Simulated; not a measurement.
# Charge state +1 of Ba_Mg in MgF2 (P4_2/mnm), part 2 of 2

Aim: the structure, spin and electronic states of Ba_Mg in MgF2 (P4_2/mnm) with charge +1. The model is a cell of 72 host atoms with 1 Mg taken out and 1 Ba put in.

Plane-wave PAW DFT, PBEsol; relaxation and single points of a defect supercell at fixed charge in a uniform background.

So far: Set-up; Relaxation, PBEsol.

### 2. Relaxation, PBEsol (continued)

Level of this step: plane-wave PAW DFT, PBEsol; relaxation of all atoms of a defect supercell at fixed charge in a uniform background; PAW set soft_1.

The steps of the relaxation:

```tsv
step	energy less that of the first step (eV)	largest force component (eV/Å)
1	0.0000	6.6436
2	-5.4942	2.0793
3	-6.8726	0.8608
4	-7.2679	0.1805
5	-7.2979	0.0604
6	-7.3011	0.0457
7	-7.3047	0.0356
8	-7.3072	0.0426
9	-7.3209	0.0828
10	-7.3385	0.0975
11	-7.3606	0.1093
12	-7.3945	0.1988
13	-7.4035	0.0489
14	-7.4040	0.0569
15	-7.4063	0.0216
16	-7.4063	0.0168
17	-7.4067	0.0059
```

The atoms that moved most (Å, from the sites as typed, ahead of the random displacement, the mean shift of all atoms taken out):

```tsv
atom	dx	dy	dz	length
F48	0.241	-0.142	-0.547	0.615
F54	0.142	-0.240	0.547	0.614
Ba68	0.321	-0.319	0.000	0.452
F71	0.035	0.360	-0.013	0.362
F15	-0.355	-0.038	0.013	0.357
F28	-0.055	0.032	-0.198	0.208
F34	-0.033	0.054	0.198	0.207
Mg43	0.126	-0.128	-0.064	0.191
```

The largest force component ends at 0.0059 eV/Å, within the tolerance of 0.02 eV/Å. The energy fell by 7.41 eV, counted from the randomly displaced start.

Neighbours of Ba68 at the end:

```tsv
atom	distance (Å)
F54	2.357
F48	2.357
F71	2.369
F15	2.369
F34	2.498
F28	2.498
F53	2.963
F51	2.964
```

### 3. Single point on the relaxed structure

The relaxed structure is kept and the sampling changed to a 2×2×2 shifted mesh. This run also reports how far each state near the gap is spread, and the spin density at the nuclei.

The sampling is now a 2×2×2 shifted mesh.

The input, qp1_M1.point/input.yaml:

```yaml
crystal:
  checkpoint: "../qp1_M1.relax_smeared.run"
  host: checkpoint
total_charge: 1
basis:
  ecutwfc: 420
  xc_grid: 2
hamiltonian:
  xc: pbesol
  pseudopotentials: { kind: paw, paw: { folder: soft_1 }, xc_functional: pbe }
kpoints:
  mp_grid: { grid: [2, 2, 2], shift: [0.5, 0.5, 0.5] }
magnetization:
  spin_polarized: true
  initial_magnetization: 1
  spin_locking: { lock_magnetization: hard }
scf:
  occupations: { method: fermi_dirac, width: 0.01 }
  max_iter: 100
output:
  forces: true
  eigenvalues: true
  charged_corrections:
    epsilon: [2.03, 2.03, 2.06]
    static_epsilon: [5.73, 5.73, 4.84]
    defect_position: [0.5, 0.5, 0.666667]
  eigenstates: { localisation: true }
  populations: true
  efg: {}
  band_densities: [{ bands: [v1, v1] }, { bands: [c1, c1] }]
  write_density: true
  write_potential: true
  volumetric_format: npy
checkpoint:
  read: "../qp1_M1.relax_smeared.run"
  write: "../qp1_M1.point.run"
  compress: false
  write_wavefunctions: false
  write_every: 100000
```

Started as:

```sh
dft run input.yaml --threads 4 --pin off --max-ram 7536MiB --backend cpu --events-out ev --progress --plain --runs-dir out
```

Numbers of over 12 decimals in the logs are rounded to 6 here.

The log of the run:

```text
[...]
crystal.checkpoint: the structure is that of <dir>, a `relax` run, at its step 17: its result, under pbesol at a charge of 1 e; 72 atoms read, 0 with a starting moment; crystal.structure_sha256 for this input is
Ba: output.efg is read without spin–orbit coupling, which moves field gradients at and beside such atoms by some per cent and up to a factor of two; PAW files take it under magnetization.noncollinear and magnetization.spin_orbit
[...]
Crystal: 72 atoms, lattice volume = 791.292 Å³
Basis set: ecut = 420 eV, 15483 PW (Γ), exchange–correlation on 128×128×128 points (8 copies of the dense FFT grid, shifted against one another)
Bands: 360, of which v1, the nominal top of the filled ones, is band 288 counted from 1 (287 counted from 0)
Symmetry: 1 space group operations
[...]
k-points: 4 of 8 (time reversal used)
[...]
Stability of the state it starts from, as read at its close in the collinear treatment: not read negative (Ritz values of 1 − χ₀K, real part plus size of imaginary part, from 1.0 to 1.1, by its mixing steps under no symmetry); [...]
Starting moments: Σ|m| = 1 μB on 72 of 72 sites; this step starts from the density that it was given
[...]
iter 1 solved again at ethr=1.43e-6 eV; its pass at ethr=3.10e-3 eV (dr2=8.24e-3 eV) is discarded
SCF iter   1: F=—  HF=-88382.651111 eV  |F-HF|=—  |Δ(HF+E_count)|=         —  Δρ=1.06e-3 (↑1.07e-5 ↓1.06e-3)  dr2=6.93e-3  dr2_m=2.04e-3  M=1.000 μB ∫|m|=1.071 μB  β_m=0.30  ethr=1.43e-6  ⟨swp⟩=12.2  Hψ=21607  notcnv=0  defer=5
[...]
spin=Collinear: Kerker preconditioning applied to the charge; magnetization (m = ρ↑ − ρ↓) channel mixes plain (no charge-response kernel on spin).
SCF iter   2: F=—  HF=-88382.650522 eV  |F-HF|=—  |Δ(HF+E_count)|=   5.89e-4  Δρ=5.41e-4 (↑1.24e-4 ↓5.41e-4)  dr2=1.65e-3  dr2_m=6.21e-4  M=1.000 μB ∫|m|=1.071 μB  β_m=0.40  ethr=1.21e-6  ⟨swp⟩=1.8  Hψ=3229  notcnv=0  defer=5
[...]
SCF iter  20: F=-88382.651963 eV  HF=-88382.651963 eV  |F-HF|=1.08e-9  |Δ(HF+E_count)|=  3.49e-10  Δρ=3.74e-7 (↑9.02e-8 ↓3.74e-7)  dr2=1.44e-9  dr2_m=2.39e-10  M=1.000 μB ∫|m|=1.070 μB  ethr=1.22e-12  ⟨swp⟩=5.4  Hψ=11172  notcnv=0
SCF 1 converged in 20 iterations: F = -88382.651963 eV  dr2 = 1.44e-9
[...]
SCF converged after 20 iterations
[...]
Magnetization: 1.0000 μB (288.0000 up, 287.0000 down)
Absolute magnetization: 1.0704 μB (∫|ρ↑−ρ↓|, with the PAW one-centre terms)
[...]
Per-site moments (μB) at R_I (Å): [(-0.000135527, 0.819681), (-6.307301274138742e-5, 0.811821), (0.011034, 0.822331), [... 69 left out ...]
Free energy (F): -88382.651963 eV
[...]
Internal energy: -88382.641247 eV  (E = F + TS)
E sigma→0 (E₀):  -88382.646605 eV
Entropy (-TS):   -0.010716 eV (-0.149 meV/atom)
Fermi energy:    2.526280 (↑ 6.318211, ↓ 2.526280) eV
[...]
--- Forces (eV/Å), atoms counted from 1 ---
  atom   1  Mg    -0.00620932     0.00916320     0.00855919
  atom   2  Mg    -0.00187483     0.00199006    -0.00363773
  [... 12 atoms left out ...]
  atom  15  F     -0.00183231     0.00893252    -0.00751194
  [... 12 atoms left out ...]
  atom  28  F      0.01560875     0.01924717     0.00419076
  [... 5 atoms left out ...]
  atom  34  F     -0.02177822    -0.01614709    -0.00451055
  [... 13 atoms left out ...]
  atom  48  F     -0.00629307    -0.00624290     0.00432410
  [... 4 atoms left out ...]
  atom  53  F      0.00372171     0.00178425    -0.00010851
  atom  54  F      0.00824356     0.00686608    -0.00232366
  [... 1 atom left out ...]
  atom  56  Mg     0.01282378     0.00541735     0.00721760
  [... 5 atoms left out ...]
  atom  62  Mg    -0.00514196    -0.01018299    -0.00487741
  [... 5 atoms left out ...]
  atom  68  Ba    -0.00439181     0.00781302    -0.00264297
  [... 2 atoms left out ...]
  atom  71  F     -0.00159871     0.00278307     0.00652299
  [... 1 atom left out ...]
  max |Σ_I F_I| component: 7.88e-6 eV/Å
--- PAW observables at the nuclei: V_zz in 10²¹ V/m², potentials from the cell's mean, atoms counted from 1 ---
  [... 28 lines on atoms farther from the defect left out ...]
  atom  15  F  V_zz =    +3.535096   η = 0.5096   by run symmetry: allowed
            electrostatic potential = -736.195746 V   contact ρ = 3115.492269 e/Å³   contact ρ_s (e/Å³): all electrons +0.004754, valence +0.047186
  [... 24 lines on atoms farther from the defect left out ...]
  atom  28  F  V_zz =    -4.607453   η = 0.8414   by run symmetry: allowed
[...]
atom  34  F  V_zz =    -4.605482   η = 0.8434   by run symmetry: allowed
[...]
atom  48  F  V_zz =    -5.859511   η = 0.4474   by run symmetry: allowed
[...]
atom  53  F  V_zz =    -3.176589   η = 0.1262   by run symmetry: allowed
[...]
atom  54  F  V_zz =    -5.862019   η = 0.4468   by run symmetry: allowed
[...]
atom  56  Mg V_zz =    -0.733708   η = 0.5733   by run symmetry: allowed
[...]
atom  62  Mg V_zz =    -0.733779   η = 0.5715   by run symmetry: allowed
[...]
atom  68  Ba V_zz =   +13.031676   η = 0.5021   by run symmetry: allowed
[...]
atom  71  F  V_zz =    +3.524759   η = 0.5066   by run symmetry: allowed
[...]
F Makov-Payne    = n/a  (the rows are of the electrons' constant alone; dft place-levels tells what screens the charge)
[...]
--- Band table (eV; the first three rows and the last of 8) ---
[...]
[... further k-points left out ...]
--- Löwdin populations: 72 sites ---
  site symbol       q [e]    m [muB]
     0     Mg      8.3421    -0.0003
     1     Mg      8.3414    -0.0003
  [... 12 atoms left out ...]
    14      F      7.7610     0.0241
  [... 12 atoms left out ...]
    27      F      7.7415     0.0507
  [... 5 atoms left out ...]
    33      F      7.7416     0.0505
  [... 13 atoms left out ...]
    47      F      7.6939     0.1112
  [... 4 atoms left out ...]
    52      F      7.7645     0.0030
    53      F      7.6938     0.1112
  [... 1 atom left out ...]
    55     Mg      8.3475    -0.0008
  [... 5 atoms left out ...]
    61     Mg      8.3475    -0.0008
  [... 5 atoms left out ...]
    67     Ba      8.1236     0.0481
  [... 2 atoms left out ...]
    70      F      7.7607     0.0244
  [... 1 atom left out ...]
  spilling = 0.004418 (of n_electrons = 575.000000)
--- Band densities, each state counted as filled ---
  window                                       electrons  max residual (eV)  cut levels
  bands: [v1, v1]                    1.000000 + 1.000000             2.9e-8           0
  bands: [c1, c1]                    1.000000 + 1.000000             6.3e-5           0
```

Wall time 5 min (4 threads of Arm Neoverse V2, shared host); peak memory 5.4 GiB; 19 min of CPU time.

Under PBEsol at a 2×2×2 shifted mesh the largest force component on this structure is 0.02 eV/Å.

States next to the filling edge at the first k-point, on the run's own zero (eigenstates.tsv). The participation number counts the atoms that a state is spread over, of 72; bands count from 0.

```tsv
spin	band	energy (eV)	occupation	participation	largest share on	share
down	281	2.269	1.00	20.8	F27	0.11
down	282	2.280	1.00	25.7	F9	0.09
down	283	2.307	1.00	26.8	F3	0.08
down	284	2.319	1.00	24.1	F40	0.10
down	285	2.446	1.00	10.3	F71	0.20
down	286	2.501	0.93	24.1	F48	0.08
down	287	2.540	0.20	22.1	F48	0.10
down	288	10.179	0.00	69.1	F51	0.02
down	289	11.314	0.00	49.3	F53	0.05
down	290	11.387	0.00	54.6	Ba68	0.03
down	291	11.493	0.00	56.5	Ba68	0.04
up	282	2.227	1.00	24.5	F59	0.08
up	283	2.248	1.00	23.6	F40	0.13
up	284	2.262	1.00	19.8	F3	0.13
up	285	2.327	1.00	19.6	F48	0.11
up	286	2.386	1.00	11.2	F71	0.19
up	287	2.463	1.00	43.3	F40	0.04
up	288	10.172	0.00	69.2	F51	0.02
up	289	11.306	0.00	49.3	F53	0.05
up	290	11.379	0.00	54.4	Ba68	0.03
up	291	11.483	0.00	56.1	Ba68	0.04
up	292	11.936	0.00	6.9	Ba68	0.35
```

Valence electrons by atom (Löwdin), nearest atoms first, with the excess over far atoms of the same element, which can also hold differences between inequivalent host sites (the log counts sites from 0):

```tsv
atom	distance from the centre (Å)	electrons	excess
Ba68	0.45	8.124	-
F34	2.20	7.742	-0.020
F28	2.20	7.741	-0.020
F15	2.28	7.761	-0.001
F71	2.29	7.761	-0.001
F54	2.59	7.694	-0.068
F48	2.60	7.694	-0.068
Mg56	3.17	8.348	0.006
```

The largest moments in the atoms' spheres: F54 0.11, F48 0.11, F41 0.05, F45 0.05, F28 0.05, F34 0.05 μB.

Isotropic hyperfine couplings from the contact spin densities (Fermi contact term with core polarisation, no dipolar part), the largest:

```tsv
atom	isotope	distance from the centre (Å)	contact spin density (e/Å³)	A (MHz)
F54	19F	2.59	0.0319	19.9
F48	19F	2.60	0.0319	19.9
F28	19F	2.20	0.0201	12.5
F34	19F	2.20	0.0200	12.5
Ba68	137Ba	0.45	-0.119	-8.8
F41	19F	4.81	0.0115	7.2
F45	19F	4.82	0.0114	7.1
F40	19F	7.00	0.0106	6.6
F60	19F	5.97	0.00777	4.8
F6	19F	5.97	0.00767	4.8
```

Spin density in the ab plane at fractional z = 0.667, through the centre, with atoms of Mg and F and Ba within 0.45 Å of it.

Values in units of 1e-2 e/Å³, 13 rows by 16 columns, each cell a mean:
```
0.0 0.0 0.0 0.0 0.0 0.0 0.0 0.0 0.0 0.0 0.0 0.0 0.0 0.1 0.0 0.0
0.0 0.0 0.0 0.0 0.2 0.9 0.3 0.0 0.0 0.0 0.0 0.0 0.2 1.3 0.8 0.1
0.0 0.0 0.0 0.0 0.0 0.3 0.5 0.0 0.0 0.1 0.3 0.1 0.0 0.3 0.5 0.1
0.0 0.1 0.4 0.0 0.0 0.0 0.0 0.0 0.0 0.3 3.7 0.8 0.0 0.0 0.0 0.0
0.0 0.2 1.0 0.4 0.0 0.0 0.0 0.0 0.0 0.2 2.8 0.8 0.0 0.0 0.0 0.0
0.0 0.0 0.1 0.1 0.0 0.0 0.0 0.0 0.0 0.0 0.0 0.0 0.0 0.0 0.0 0.0
0.0 0.0 0.0 0.0 0.0 0.0 0.0 0.1 0.2 0.3 0.1 0.0 0.0 0.0 0.0 0.0
0.0 0.0 0.0 0.1 0.4 0.3 0.1 0.1 0.3 0.0 0.0 0.0 0.1 0.2 0.0 0.0
0.0 0.0 0.0 0.3 3.1 3.7 0.6 0.0 0.0 0.0 0.0 0.0 0.1 0.4 0.2 0.0
0.0 0.0 0.0 0.0 0.1 0.1 0.1 0.0 0.0 0.0 0.0 0.0 0.0 0.0 0.0 0.0
0.0 0.3 1.2 0.1 0.0 0.0 0.0 0.0 0.0 0.1 0.5 0.1 0.0 0.0 0.0 0.0
0.0 0.1 1.1 0.3 0.0 0.0 0.0 0.0 0.0 0.0 0.2 0.1 0.0 0.0 0.0 0.0
0.0 0.0 0.1 0.0 0.0 0.0 0.0 0.0 0.0 0.0 0.0 0.0 0.0 0.0 0.0 0.0
```
Columns run along a (9.3 Å), rows up along b (9.3 Å). Atoms in or near the plane, at fractional coordinates: Mg at (0.01, 0.99), F at (0.31, 0.34), F at (0.15, 0.14), Mg at (0.00, 0.50), F at (0.35, 0.85), F at (0.15, 0.65), Mg at (0.50, 0.00), F at (0.83, 0.36), F at (0.65, 0.17), Ba at (0.53, 0.47), F at (0.86, 0.85), F at (0.66, 0.69).

Electrostatic potential energy in the ab plane at fractional z = 0.667, through the centre, with atoms of Mg and F and Ba within 0.45 Å of it. With pseudopotentials it is smooth inside the atoms' cores, unlike the true potential.

Ten even steps from '_' (-54 eV) to '@' (11 eV), each cell a mean:
```
____**%%@@@@@@@@@@@@%%++____::##@@@@@@@@@@@@@@%%**__
--++%%@@@@@@@@@@%%%%%%%%**++##%%@@@@@@@@@@%%##%%%%++
%%%%@@@@@@@@@@%%==--++%%@@%%@@@@@@@@@@@@@@==::==##%%
@@@@@@@@@@@@@@##::..--%%@@@@@@@@@@@@@@@@%%--::--##@@
@@@@@@@@@@@@@@%%++==**@@@@@@@@@@@@@@@@@@@@**==**@@@@
@@@@@@@@@@@@@@@@@@%%@@@@@@@@@@@@##**%%@@@@@@@@@@@@@@
@@@@@@##**%%@@@@@@@@@@@@@@@@@@##--::==%%@@@@@@@@@@@@
@@@@##--::==@@@@@@@@@@@@@@@@@@##--::==%%@@@@@@@@@@@@
@@@@**::::==@@@@@@@@@@@@@@@@@@%%**++##@@@@@@@@@@@@@@
##%%%%**++##@@@@@@@@@@@@%%%%##%%%%@@@@@@@@@@@@@@%%##
..==%%@@@@@@@@@@@@@@@@%%**====++##%%@@@@@@@@@@%%**::
__..##@@@@@@@@@@@@@@%%**--____::++%%@@@@@@@@@@%%--__
__--##@@@@@@@@@@@@@@%%++..______==##@@@@@@@@@@%%++__
++##%%@@@@@@@@@@%%@@%%**::____..++%%@@@@@@####%%%%**
%%@@@@@@@@@@%%==--++%%%%**==--++##%%@@@@**----**@@%%
@@@@@@@@@@@@##::::--%%@@%%####%%%%@@@@@@++::::++@@@@
@@@@@@@@@@@@%%==--++@@@@@@@@@@@@@@@@@@@@##==++%%@@@@
@@@@@@@@@@@@@@%%%%@@@@@@@@@@@@@@@@@@@@@@@@@@@@@@@@@@
@@@@@@%%##@@@@@@@@@@@@@@@@@@@@%%++==##@@@@@@@@@@@@@@
@@@@##----++@@@@@@@@@@@@@@@@@@++::::++@@@@@@@@@@@@@@
@@@@++::::==@@@@@@@@@@@@@@@@@@**----**@@@@@@@@@@@@@@
%%%%##====##@@@@@@@@@@%%####%%%%####@@@@@@@@@@@@@@%%
::==##%%@@@@@@@@@@@@%%**::..==%%@@@@@@@@@@@@@@@@##==
____++%%@@@@@@@@@@@@%%--____..##@@@@@@@@@@@@@@%%++__
```
Columns run along a (9.3 Å; values clipped at the 3rd and 97th percentile), rows up along b (9.3 Å). Atoms in or near the plane, at fractional coordinates: Mg at (0.01, 0.99), F at (0.31, 0.34), F at (0.15, 0.14), Mg at (0.00, 0.50), F at (0.35, 0.85), F at (0.15, 0.65), Mg at (0.50, 0.00), F at (0.83, 0.36), F at (0.65, 0.17), Ba at (0.53, 0.47), F at (0.86, 0.85), F at (0.66, 0.69).

Valence density in the ab plane at fractional z = 0.667, through the centre, with atoms of Mg and F and Ba within 0.45 Å of it. It is the smooth field of the valence electrons, not physical close to the nuclei.

Ten steps, logarithmic in the rise over the least value, from '0' (0 e/Å³) to '9' (22 e/Å³), each cell a mean:
```
97300000011378500000001137
53000001333122100000134323
00000013675210000000367631
00000014786310000001378741
00000013565200001111256520
00011111232000024431122210
00245310000000147763100000
01478620000000147863000000
01478620000000135542000000
11355410000012222210000001
74122100000133332100000026
97100000001343343100000059
85100000001343233200011137
31000013321343343101244212
00000136752233432102577520
00000147863112221002588520
00000136752000000001365310
00011112321000012211122100
00234211000000136641000000
01477520000000258852000000
02588620000000247752000000
11366410000011124421000000
54222100000267411100000014
98300000000599710000000038
```
Columns run along a (9.3 Å), rows up along b (9.3 Å). Atoms in or near the plane, at fractional coordinates: Mg at (0.01, 0.99), F at (0.31, 0.34), F at (0.15, 0.14), Mg at (0.00, 0.50), F at (0.35, 0.85), F at (0.15, 0.65), Mg at (0.50, 0.00), F at (0.83, 0.36), F at (0.65, 0.17), Ba at (0.53, 0.47), F at (0.86, 0.85), F at (0.66, 0.69).

From the caveats of place-levels on the PBEsol run of this state at a 2×2×2 shifted mesh, each cut to its opening words:

- charge +1 (1 μB): it parts from the run at its places by a charge that spreads by about 3.5 Å along one vector (1.6 Å or more is wide), by its potential at epsilon [2.03, 2.03, [...]
- charge +1 (1 μB): a band-filling correction moves a carrier to the host's band edge, which changes its energy by -0.228 eV
- charge +1 (1 μB): its displacements don't fall off away from the defect: farther atoms stand 0.042 Å off the host's places

### 4. What came out

```yaml
charge: +1
total_moment: 1.00 μB, locked in the input
energy_gained_in_the_first_finished_relaxation_of_this_state_as_set_up: 7.41 eV, from the randomly displaced start
largest_displacement_from_the_ideal_sites: 0.61 Å
neighbours_of_ba68: F 2.36, F 2.36, F 2.37, F 2.37, F 2.50, F 2.50 Å
move_of_ba68_off_its_site: 0.45 Å
states_at_the_filling_edge: filled in part
largest_moment_in_an_atom_s_sphere: 0.11 μB on F54; 1 other comes within a tenth of that
```

What this shows: At charge +1 the cell relaxes by 7.41 eV from its start (a figure that depends in part on that start) in its first finished relaxation; after the last one (PBEsol) atoms stand up to 0.61 Å from the ideal sites. place-levels (PBEsol) holds charge +1 at 1 μB, and puts (+1/0) at 0.00 eV (with band filling) above the valence top, with a gap of 6.89 eV. The energy fell by 7.407 eV from the randomly displaced start; against the sites as typed, F48 ends farthest off, by 0.61 Å, once the mean shift is taken out. Against a neutral run at the same places, place-levels reads the difference in charge as wide (3.53 Å where it is widest against the cell, wide from 1.59 Å); the carrier so read can be that of either run. Under PBEsol at a 2×2×2 shifted mesh, some levels at the filling edge are filled in part, under a smearing of 0.01 eV. Under PBEsol at a 2×2×2 shifted mesh, the place-levels run that reads this state adds a band-filling term of -0.23 eV, which it does where it finds carriers beyond a band edge of the host. Under PBEsol the spin or a carrier reads as spread out; as far as it is, those hyperfine couplings shrink as the cell grows and aren't those of a centre alone. Fixed occupations did not converge here, and a width of 0.01 eV did. What this leaves open: PBEsol makes the gap too small and tends to spread out bound carriers; spin–orbit coupling, which can matter with heavy atoms, is left out.

[Logs are printed without paths, hosts, clocks, repeated set-up lines and the standing remarks that a program may print on its own settings, such as how far it seeks lower states.]

[Hosts, paths, dates, database ids (printed as entryN), source tags and the programs' standing remarks are cut or masked in the printed files.]

[A defect's name tells the site on which it was built; relaxed atoms can leave that site.]

[For some hosts the program warned that the k-mesh of the response run may be too coarse for force constants and the static dielectric constant; such warnings are not shown here.]
